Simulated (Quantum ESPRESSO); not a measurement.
## CdS (Hawleyite): electronic free energy of the static lattice less the lowest against volume, fitted and tested on a withheld row

System: CdS (Hawleyite), 1 Cd and 1 S in the cell, space group F-43m. From the study “CdS (Hawleyite): phonon frequency against volume, with a fit”.

Method: DFT LDA, scalar-relativistic, plane waves, GBRV ultrasoft pseudopotentials (Quantum ESPRESSO 7.5). Settings shared by all rows: cutoff 50 Ry, 8×8×8 k-mesh, fixed occupations, SCF threshold 1.00e-12 Ry.

Each row is one run; the cell is scaled evenly and the fractional positions agree within 0.0002.

The table, with one value held back (times on 4 MPI ranks of Intel Xeon Gold 6455B (Sapphire Rapids), shared host):

```tsv
volume (Å³/atom)	electronic free energy of the static lattice less the lowest (meV/atom)	time
22.322	27.52	6.4 s
23.034	?	5.5 s
23.747	0.00	5.7 s
24.459	1.32	5.4 s
25.172	10.68	5.2 s
```

Q: What electronic free energy of the static lattice less the lowest should the row at volume = 23.034 Å³/atom hold? Fit a suitable law to the other rows.

**Law.** Energy against volume follows the Birch–Murnaghan form, which is a polynomial in the Eulerian strain: second order (which fixes B′ at 4), a parabola in t = (V/23.747)^(−2/3) − 1. In symbols, E = c0 + c1 t + c2 t², with electronic free energy of the static lattice less the lowest in meV/atom.

**Fit.** Least squares on 4 rows gives c0 = 0.032627, c1 = 162.989 and c2 = 11622.3.

```tsv
volume (Å³/atom)	t	computed	fit	computed − fit
22.322	0.042118	27.52	27.515	0.005
23.747	0	0.00	0.033	-0.033
24.459	-0.019502	1.32	1.274	0.046
25.172	-0.038106	10.68	10.698	-0.018
```

The slope vanishes at t = -0.007012, so the minimum lies at V = 23.747 × (1 + t)^(−3/2) = 24 Å³/atom. There B = V d²E/dV² = (4/9)(1 + t)² (d²E/dt²) / V = 68 GPa.

**Prediction.** At volume = 23.034 Å³/atom, t = 0.020531, so the law predicts 8.278 meV/atom. The computed value is 8.16 meV/atom, 0.118 below the prediction. The row lies between fitted rows, so this is an interpolation.

[Host names and launcher messages were left out of these logs when they were recorded.]

[Logs are printed without paths, hosts, clocks, repeated set-up lines and the standing remarks that a program may print on its own settings, such as how far it seeks lower states.]

[Hosts, paths, dates, database ids (printed as entryN), source tags and the programs' standing remarks are cut or masked in the printed files.]
